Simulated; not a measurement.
# Effective band structure of BN with a B vacancy, part 3 of 4

Wanted: the spectral function A(k,E) of BN with a B vacancy along the parent's path.

DFT, PBE, plane-wave PAW, default files, scalar-relativistic.

So far, gap on the path (eV): step 2 (the host crystal) 5.22.

## Step 4: Unfolding onto the small cell

The supercell folds the bands of 8 small cells together. Projecting each state on the small cell's wave vectors undoes that and gives the initial-state part of what angle-resolved photoemission maps, without matrix elements.

input.yaml

```yaml
crystal:
  lattice:
    - [-3.804, 2.196240424, 4.199]
    - [-3.804, 2.196240424, -4.199]
    - [-2.536, -4.392480848, 4.199]
  atoms:
    - { symbol: "N", position: [0.5201646512, 0.146035131, 0.499131389] }
    - { symbol: "N", position: [0.0205350846, 0.6475152255, 0.5002927083] }
    - { symbol: "N", position: [0.8948942128, 0.270964804, 0.2492404887] }
    - { symbol: "N", position: [0.3941347226, 0.7717241967, 0.2507594871], spin: 0.3 }
    - { symbol: "N", position: [0.2692959659, 0.3969037717, 0.0008686015], spin: 0.3 }
    - { symbol: "N", position: [0.7708278758, 0.8972224623, -0.0002927739], spin: 0.3 }
    - { symbol: "N", position: [0.1613308506, 0.0055906742, 0.7500000283], spin: 0.3 }
    - { symbol: "N", position: [0.6478733606, 0.5184734104, 0.7499999805], spin: 0.3 }
    - { symbol: "N", position: [0.1162387852, 0.2317064073, 0.478995281], spin: 0.3 }
    - { symbol: "N", position: [0.6043531524, 0.7275918162, 0.5004039543] }
    - { symbol: "N", position: [0.4798637579, 0.3553996319, 0.2485872678] }
    - { symbol: "N", position: [0.9784509682, 0.856812354, 0.2514127563], spin: 0.3 }
    - { symbol: "N", position: [0.845234061, 0.5027112234, 0.0210047792], spin: 0.3 }
    - { symbol: "N", position: [0.3547570833, 0.9771878762, -0.0004039523] }
    - { symbol: "N", position: [0.7090454914, 0.0956219762, 0.7500000351], spin: 0.3 }
    - { symbol: "N", position: [0.2296271587, 0.6024092019, 0.7499999931], spin: 0.3 }
    - { symbol: B, position: [0.3321205827, 0.3324870746, 0.5012389014], spin: 0.3 }
    - { symbol: B, position: [0.8353427424, 0.8349954054, 0.5006642926], spin: 0.3 }
    - { symbol: B, position: [0.7105064225, 0.4551916757, 0.2461942162] }
    - { symbol: B, position: [0.2067005327, 0.9589973853, 0.2538058639], spin: 0.3 }
    - { symbol: B, position: [0.0833594182, 0.5812482186, -0.0012388663], spin: 0.3 }
    - { symbol: B, position: [0.5860071243, 0.0843311446, -0.0006642943], spin: 0.3 }
    - { symbol: B, position: [0.4592766685, 0.705482662, 0.7499999418] }
    - { symbol: B, position: [0.9189831577, 0.4153780397, 0.4989260331], spin: 0.3 }
    - { symbol: B, position: [0.414899311, 0.9180231864, 0.5000796317], spin: 0.3 }
    - { symbol: B, position: [0.2913265864, 0.5423197326, 0.2500316265] }
    - { symbol: B, position: [0.7913582831, 0.0422881123, 0.2499683448] }
    - { symbol: B, position: [0.6679092365, 0.6664519397, 0.0010739351], spin: 0.3 }
    - { symbol: B, position: [0.1649788533, 0.1679436364, -7.96356e-05], spin: 0.3 }
    - { symbol: B, position: [0.5419052859, 0.2894082901, 0.7500000235], spin: 0.3 }
    - { symbol: B, position: [0.040365279, 0.7932500009, 0.7499999615], spin: 0.3 }
magnetization:
  spin_polarized: true
kpoints:
  mp_grid: { grid: [4, 4, 4] }
scf:
  occupations: { method: fermi_dirac, width: 0.02 }
  n_extra_bands: 22
hamiltonian:
  xc: pbe
  pseudopotentials: { kind: paw }
output:
  forces: true
  stress: true
  dos:
    projected:
      site_lists:
        "N": [0, 1, 2, 3, 4, 5, 6, 7, 8, 9, 10, 11, 12, 13, 14, 15]
        B: [16, 17, 18, 19, 20, 21, 22, 23, 24, 25, 26, 27, 28, 29, 30]
    de: 0.05
    e_range: [-30, 12]
    method: { smearing: { sigma: 0.1, scheme: gaussian } }
  eigenstates:
    kpoints:
      - [0.0, 0.0, 0.0]
      - [-0.05, -0.05, -0.1]
      - [-0.1, -0.1, -0.2]
      - [-0.15, -0.15, -0.3]
      - [-0.2, -0.2, -0.4]
      - [-0.25, -0.25, -0.5]
      # [... 38 more points ...]
      - [0.41666667, 0.41666667, 0.22222333]
      - [0.5, -0.5, 0.166668]
    e_range: [-7.0, 6.0]
    unfold: { supercell_matrix: [[-1, 1, 1], [-1, 1, -1], [-2, -2, 1]] }
```

Command:

```
$ dft run input.yaml --threads 2 --pin off --max-ram 6144MiB --backend cpu --events-out ev --progress --plain --runs-dir out
```

Numbers of over 12 decimals in the logs are rounded to 6 here.

What it wrote:

```text
[...]
Crystal: 31 atoms, lattice volume = 187.096 Å³
Basis set: ecut = 420 eV, 3637 PW (Γ), exchange–correlation on 90×90×90 points (8 copies of the dense FFT grid, shifted against one another)
Bands: 85, of which v1, the nominal top of the filled ones, is band 63 counted from 1 (62 counted from 0)
Symmetry: 1 space group operations
[...]
k-points: 36 of 64 (time reversal used)
[...]
Starting moments: Σ|m| = 6.3 μB on 21 of 31 sites
[...]
SCF iter   1: F=—  HF=-8521.292370 eV  |F-HF|=—  |Δ(HF+E_count)|=         —  Δρ=8.09e-2 (↑7.06e-2 ↓8.09e-2)  dr2=3.05e1  dr2_m=1.15e0  M=2.641 μB ∫|m|=2.745 μB  β_m=0.30  ethr=3.10e-3  ⟨swp⟩=6.4  Hψ=27063  notcnv=0  defer=286
[...]
SCF iter  14: F=-8512.021665 eV  HF=-8512.021665 eV  |F-HF|=7.60e-9  |Δ(HF+E_count)|=   3.12e-8  Δρ=2.14e-6 (↑1.23e-6 ↓2.14e-6)  dr2=1.55e-8  dr2_m=1.45e-9  M=2.998 μB ∫|m|=3.190 μB  ethr=4.00e-11  ⟨swp⟩=3.8  Hψ=15581  notcnv=0
SCF 1 converged in 14 iterations: F = -8512.021665 eV  dr2 = 1.55e-8
[...]
NSCF: frozen V_eff on 46 k-points
SCF converged after 14 iterations
Magnetization: 2.9984 μB (63.9992 up, 61.0008 down)
Absolute magnetization: 3.1919 μB (∫|ρ↑−ρ↓|, with the PAW one-centre terms)
[...]
Per-site moments (μB) at R_I (Å): [(0.021105, 0.640749), (0.020179, 0.639466), (0.021578, 0.640074), (0.021577, 0.640074), (0.021105, 0.640749), (0.020179, 0.639466), (0.350201, 0.623567), (0.057189, 0.643402), (0.340735, 0.622864), (0.105343, 0.642314), (0.047830, 0.638741), (0.047829, 0.638741), (0.340735, 0.622864), (0.105343, 0.642314), (0.345838, 0.623027), (0.047002, 0.639359), (-0.0020306, 0.622864), (-0.00259 [...]
Free energy (F): -8512.021665 eV
[...]
Internal energy: -8512.021524 eV  (E = F + TS)
E sigma→0 (E₀):  -8512.021594 eV
Entropy (-TS):   -0.000141 eV (-0.005 meV/atom)
Fermi energy:    11.074623 eV
[...]
--- Forces (eV/Å), atoms counted from 1 ---
  atom   1  N      0.00567335    -0.00196852    -0.00129783
  atom   2  N     -0.00759356    -0.00623767    -0.00132784
  atom   3  N      0.00106373     0.01488376    -0.00139645
  atom   4  N     -0.01236661    -0.00835961    -0.00140389
  atom   5  N      0.00453963    -0.00392172    -0.00128886
  atom   6  N      0.00160538     0.00968867    -0.00133548
  atom   7  N     -0.00113360     0.00066251    -0.00987508
  atom   8  N      0.00492263    -0.00284333     0.00515148
  atom   9  N     -0.00524196     0.00013247     0.01054209
  atom  10  N     -0.00483075     0.00585465    -0.01323898
  atom  11  N      0.01877612     0.01370264    -0.01085337
  atom  12  N     -0.00248542    -0.02311095    -0.01085512
  atom  13  N     -0.00272453     0.00447492     0.01053981
  atom  14  N     -0.00748840     0.00125173    -0.01323442
  atom  15  N     -0.00412888     0.00239015    -0.00427792
  atom  16  N      0.01333865    -0.00770067    -0.00402290
  atom  17  B     -0.00293203    -0.01583437     0.00205955
  atom  18  B      0.01183686     0.00707290     0.00065215
  atom  19  B     -0.00563292    -0.00125152     0.00516783
  atom  20  B     -0.00174705     0.00552255     0.00516384
  atom  21  B      0.01224258     0.01046758     0.00206746
  atom  22  B     -0.00019910    -0.01380118     0.00065045
  atom  23  B     -0.01306968     0.00753135    -0.00274782
  atom  24  B      0.00044949     0.00726175    -0.00061772
  atom  25  B      0.00726613    -0.00322980     0.00589075
  atom  26  B      0.00109194     0.00451820     0.01250040
  atom  27  B     -0.00336222    -0.00320591     0.01249372
  atom  28  B     -0.00606658    -0.00402324    -0.00063164
  atom  29  B      0.00642766    -0.00467446     0.00590727
  atom  30  B     -0.00078657     0.00045369     0.00485161
  atom  31  B     -0.00742929     0.00428795    -0.00517775
  max |Σ_I F_I| component: 5.54e-5 eV/Å
--- Stress (GPa, compression-positive) ---
       10.892929      -0.129366       0.001035
       -0.129366      10.743536      -0.000597
        0.001035      -0.000593       9.478372
  P = ⅓ Tr σ = 10.3716 GPa (103.716 kbar)
--- Band table (eV; the first three rows and the last of 72) ---
  k-point 0 ↑: bands = [... 59 lower, 9.4879, 9.5471, 10.7865, 10.9932, 11.0084, 17.4335, 17.5853, 17.9966, ... 18 higher]
  k-point 1 ↑: bands = [... 59 lower, 9.3044, 9.4490, 10.2787, 10.6309, 10.7827, 16.5419, 17.9978, 18.1390, ... 18 higher]
  k-point 2 ↑: bands = [... 59 lower, 9.2514, 9.5814, 9.9520, 10.3333, 10.5114, 16.6943, 16.8007, 17.6657, ... 18 higher]
  k-point 35 ↓: bands = [... 59 lower, 9.6958, 9.6983, 11.3186, 11.6909, 11.8672, 17.7325, 18.0866, 18.8781, ... 18 higher]
```

Wall time 4.6 min (2 threads of Arm Neoverse V1, shared host); peak memory 1 GiB; 9.2 min of CPU time.

Numbers from this step:

| Property | Result |
| --- | --- |
| pressure | 10.37 GPa |
| zero of energy | Fermi level |
| share of occupied states in no projected shell | 0.003 of the occupied states in the window |
| DOS at the Fermi level | 0.2348 states/eV/cell |

A(k,E), total, spin up over k along the path and E. Zero: Fermi level.

Values in eV⁻¹, 12 rows by 16 columns, each cell a mean:
```
0.01 0.01 0.00 0.00 0.03 0.70 0.10 0.01 0.01 0.00 0.00 0.00 0.00 0.02 0.01 0.00
0.00 0.00 0.00 0.00 0.00 0.02 0.00 0.00 0.00 0.00 0.00 0.00 0.00 0.00 0.00 0.00
0.01 0.00 0.00 0.00 0.00 0.01 0.00 0.00 0.01 0.01 0.01 0.00 0.00 0.00 0.00 0.00
0.02 0.01 0.00 0.00 0.00 0.00 0.00 0.01 0.01 0.01 0.01 0.01 0.00 0.00 0.00 0.00
0.05 0.02 0.01 0.01 0.00 0.00 0.00 0.01 0.04 0.05 0.02 0.01 0.01 0.01 0.01 0.00
1.98 0.38 0.05 0.04 0.03 0.03 0.04 0.11 1.54 1.56 0.42 0.08 0.05 0.03 0.02 0.02
0.64 1.06 0.40 0.20 0.10 0.05 0.05 0.68 0.82 1.08 1.60 0.50 0.15 0.14 0.14 0.17
0.98 0.93 0.84 0.50 0.17 0.12 0.30 0.85 0.96 1.20 1.53 1.42 0.34 0.20 0.22 0.17
0.89 0.82 0.54 0.44 0.42 0.10 0.41 0.88 0.88 0.61 0.21 1.04 1.14 0.57 0.81 1.21
0.15 0.84 0.66 0.65 0.73 0.26 0.82 0.63 0.38 0.17 0.25 0.69 1.78 2.62 1.35 0.39
0.04 0.34 0.80 1.00 0.78 1.46 0.78 0.58 0.11 0.05 0.48 0.61 0.35 0.20 0.73 0.10
0.02 0.27 0.39 0.25 0.86 1.01 0.58 0.52 0.04 0.03 0.88 1.17 0.42 0.08 0.49 0.25
```
Columns: k along the path (Å⁻¹) from 0 to 6.91 (not evenly spaced); rows upwards: E (eV) from -6.7 to 5.7.

A(k,E), total, spin dn over k along the path and E. Zero: Fermi level.

Values in eV⁻¹, 12 rows by 16 columns, each cell a mean:
```
0.01 0.00 0.00 0.00 0.02 0.69 0.09 0.01 0.01 0.00 0.00 0.00 0.00 0.02 0.01 0.00
0.01 0.00 0.00 0.00 0.00 0.02 0.00 0.00 0.01 0.01 0.00 0.00 0.00 0.00 0.00 0.00
0.01 0.01 0.00 0.00 0.00 0.01 0.00 0.00 0.01 0.01 0.01 0.01 0.00 0.00 0.00 0.00
0.03 0.02 0.01 0.01 0.00 0.01 0.00 0.01 0.03 0.03 0.02 0.01 0.01 0.01 0.01 0.00
1.17 0.42 0.16 0.10 0.08 0.07 0.10 0.25 0.92 1.05 0.60 0.24 0.13 0.12 0.10 0.07
0.47 0.41 0.23 0.16 0.10 0.06 0.05 0.28 0.52 0.35 0.31 0.27 0.15 0.14 0.14 0.17
1.46 0.90 0.19 0.09 0.11 0.11 0.25 0.64 1.39 1.47 1.31 0.30 0.17 0.11 0.11 0.07
0.53 0.79 0.82 0.53 0.14 0.07 0.06 0.70 0.53 1.20 1.43 1.35 0.20 0.20 0.17 0.13
0.94 0.77 0.54 0.39 0.41 0.07 0.51 0.75 0.92 0.44 0.18 1.01 1.23 0.59 1.00 1.29
0.12 0.78 0.70 0.65 0.75 0.28 0.83 0.69 0.34 0.16 0.24 0.65 1.67 2.45 1.12 0.28
0.04 0.34 0.73 0.94 0.72 1.54 0.72 0.55 0.10 0.04 0.63 0.77 0.31 0.18 0.71 0.10
0.02 0.24 0.40 0.30 0.88 0.88 0.56 0.51 0.03 0.03 0.72 0.98 0.42 0.07 0.44 0.30
```
Columns: k along the path (Å⁻¹) from 0 to 6.91 (not evenly spaced); rows upwards: E (eV) from -6.7 to 5.7.

Peaks of A(k,E) at the labelled points: for each region the eleven nearest the zero at most, each over 6 % of that point's highest, and the highest may be left out; weight and spread sum the levels within three half widths or 0.3 eV, so near peaks share levels. Peaks of the spectral function, the first 40 of 52 rows:

```csv
point,weight on,E (eV),A (1/eV),weight near the peak,rms spread of levels (eV)
Γ,total,-2.9,2.742,1.424,0.142
Γ,total,-2.66,3.492,1.67,0.157
Γ,total,-2.5,2.987,1.664,0.135
Γ,total,-2.36,2.797,0.976,0.072
Γ,total,-1.9,1.046,0.156,0
Γ,total,-1.56,3.751,1.079,0.063
Γ,total,-1.2,2.41,1.714,0.147
Γ,total,-0.92,5.008,1.604,0.119
Γ,total,-0.28,4.486,2.675,0.1
Γ,total,-0.08,7.721,2.675,0.1
Γ,total,0.74,5.909,1.877,0.064
M,total,-2.58,1.653,0.884,0.125
M,total,-2.42,1.652,0.996,0.16
M,total,-2.22,1.022,0.719,0.171
M,total,-2.06,1.43,0.683,0.143
M,total,-1.84,1.19,0.571,0.11
M,total,-1.44,0.375,0.066,0.026
M,total,-1.04,0.449,0.193,0.108
M,total,-0.86,0.516,0.189,0.097
M,total,0.3,0.509,0.215,0.112
M,total,0.52,0.497,0.278,0.19
M,total,0.78,0.307,0.168,0.133
K,total,-6.64,0.669,0.311,0.142
K,total,-6.3,1.014,0.287,0.088
K,total,-5.58,7.87,4.124,0.132
K,total,-5.2,2.504,1.309,0.177
K,total,-4.94,1.287,0.678,0.169
K,total,5.42,6.691,1.86,0.026
A,total,-5.7,4.137,3.013,0.179
A,total,-5.54,3.573,2.128,0.128
A,total,-5.18,0.836,0.325,0.14
A,total,-1.96,3.262,1.631,0.149
A,total,-1.84,3.341,1.321,0.103
A,total,-1.46,11.3,4.05,0.059
A,total,-1.4,11.37,4.05,0.059
A,total,-0.6,3.59,1.246,0.059
A,total,-0.5,3.38,1.246,0.059
A,total,0.62,2.262,0.892,0.088
A,total,0.78,2.029,0.892,0.088
L,total,-4,11.81,5.51,0.124
```

The DOS has structure finer than the step of the table below, so its rows give means over 1 eV, whole bins alone (the curve runs from -22.4 to 9.93 eV). Peaks (eV: height): total -15.1: 11.4, -9.1: 11.4, -3.3: 15.3, 8.0: 11.5; N 2p -9.1: 7.06, -3.0: 11.1, -1.9: 6.72, 0.6: 5.60; B 2p -15.1: 4.05, 7.3: 5.32, 8.0: 6.12, 9.4: 6.65; B 2s -19.1: 0.936, -16.6: 1.02, -9.6: 1.42, -9.1: 1.65; N 2s -15.1: 6.76, 8.0: 1.85.

DOS against E, zero at the Fermi level; means over each step; values in states/eV/cell:

```csv
E (eV),total,N 2p,B 2p,B 2s,N 2s
-21,0.0671,0.00100,0.00480,0.0315,0.0296
-20,1.77,0.0713,0.364,0.604,0.723
-19,2.90,0.182,0.857,0.675,1.18
-18,4.16,0.292,1.30,0.747,1.80
-17,5.87,0.364,1.83,0.805,2.85
-16,8.22,0.323,2.66,0.716,4.48
-15,8.37,0.178,2.93,0.257,4.97
-14,0.628,0.0126,0.211,0.0177,0.384
-13,0,0,0,0,0
-12,0,0,0,0,0
-11,0.190,0.114,0.0421,0.0295,0.00266
-10,5.10,3.17,0.929,0.830,0.146
-9,9.47,5.83,1.84,1.35,0.414
-8,8.16,5.01,1.72,0.924,0.485
-7,8.60,5.37,1.99,0.743,0.472
-6,9.16,5.88,2.27,0.608,0.378
-5,11.6,7.68,3.06,0.497,0.312
-4,14.1,9.69,3.67,0.405,0.255
-3,13.6,9.94,3.28,0.213,0.163
-2,7.82,6.17,1.44,0.0755,0.0979
-1,4.55,3.99,0.399,0.0236,0.0946
0,2.02,1.82,0.0850,0.00933,0.0751
1,1.64,1.51,0.0507,0.00671,0.0513
2,0,0,0,0,0
3,0,0,0,0,0
4,0,0,0,0,0
5,0.0358,0.00799,0.0198,2.3e-4,5.5e-4
6,0.819,0.186,0.438,0.0101,0.0223
7,6.75,0.802,3.39,0.537,1.17
8,9.94,1.24,5.27,0.704,1.60
9,9.96,1.41,5.70,0.575,1.27
```

Simulated valence spectra by photon energy, shown to 13 eV, since a deeper line would dwarf them at some energies; the 100 % can be that line's tail at the edge; this run's widths, added to any smearing of the DOS itself: Gaussian 0.45 eV, Lorentzian 0.2 eV plus 0.03 an eV of depth. Table of intensity by binding energy, zero at the Fermi level; values in % of the maximum within 13 eV:

```csv
binding energy (eV),21.2 eV,100 eV,400 eV,1486.7 eV,5414.7 eV
-1.0,1.60,1.80,2.18,1.99,1.90
-0.5,2.45,2.72,3.09,2.59,2.35
0.0,6.97,7.64,7.71,5.23,4.06
0.5,24.1,26.5,25.8,16.4,11.9
1.0,35.4,38.7,38.7,25.8,19.8
1.5,47.2,49.8,48.1,29.9,21.2
2.0,59.0,60.8,58.0,35.0,24.1
2.5,75.3,76.5,73.2,44.7,31.1
3.0,96.1,96.4,92.8,57.5,40.5
3.5,99.4,99.5,97.8,63.5,46.8
4.0,95.6,96.7,100.0,71.5,57.4
4.5,87.0,89.2,97.0,75.5,64.7
5.0,78.1,80.8,90.9,74.4,65.8
5.5,68.9,73.0,87.0,77.1,71.5
6.0,61.6,67.0,84.6,80.2,77.1
6.5,59.2,65.4,85.5,84.1,82.3
7.0,55.8,63.5,87.6,90.7,90.9
7.5,53.0,61.9,88.7,94.9,96.4
8.0,52.0,61.3,88.8,95.5,96.9
8.5,53.1,63.1,91.7,98.5,99.5
9.0,56.2,66.2,94.0,98.2,97.3
9.5,47.8,56.2,78.8,80.9,79.1
10.0,31.3,37.1,52.1,53.6,52.4
10.5,14.2,17.3,25.7,27.9,28.2
11.0,5.75,7.81,13.7,17.0,18.4
11.5,-,4.97,10.8,15.2,17.3
12.0,-,4.27,11.1,17.0,19.9
12.5,-,4.42,13.3,21.3,25.4
```

Maxima picked by a test of local sharpness, so broad peaks and shoulders can be missing; peaks within 0.45 eV of a curve's cut are left out. Valence peaks, by row:

```csv
photon energy (eV),binding energy (eV),height (% of the maximum within 13 eV),main shell,its share (%)
21.2,8.95,56.36,N 2p,79.01
21.2,3.3,100,N 2p,82.25
100,15.4,72.42,N 2s,87.35
100,8.95,66.5,N 2p,73.54
100,3.3,100,N 2p,90.27
400,15.35,291.5,N 2s,95.75
400,8.9,94.82,N 2p,43.4
400,4,100,N 2p,71.5
1487,15.35,506.4,N 2s,97.48
1487,8.8,100,N 2s,50.34
1487,4.55,75.61,N 2s,47.6
5415,15.35,617.3,N 2s,98.08
5415,8.7,100,N 2s,63.02
```

(Continued in part 4 of 4.)

[Logs are printed without paths, hosts, clocks, repeated set-up lines and the standing remarks that a program may print on its own settings, such as how far it seeks lower states.]

[Hosts, paths, dates, database ids (printed as entryN), source tags and the programs' standing remarks are cut or masked in the printed files.]

[Maps of the electrostatic potential energy from the program leave out the sawtooth potential of an applied field or a dipole correction, so their vacuum need not be flat; work functions include it.]
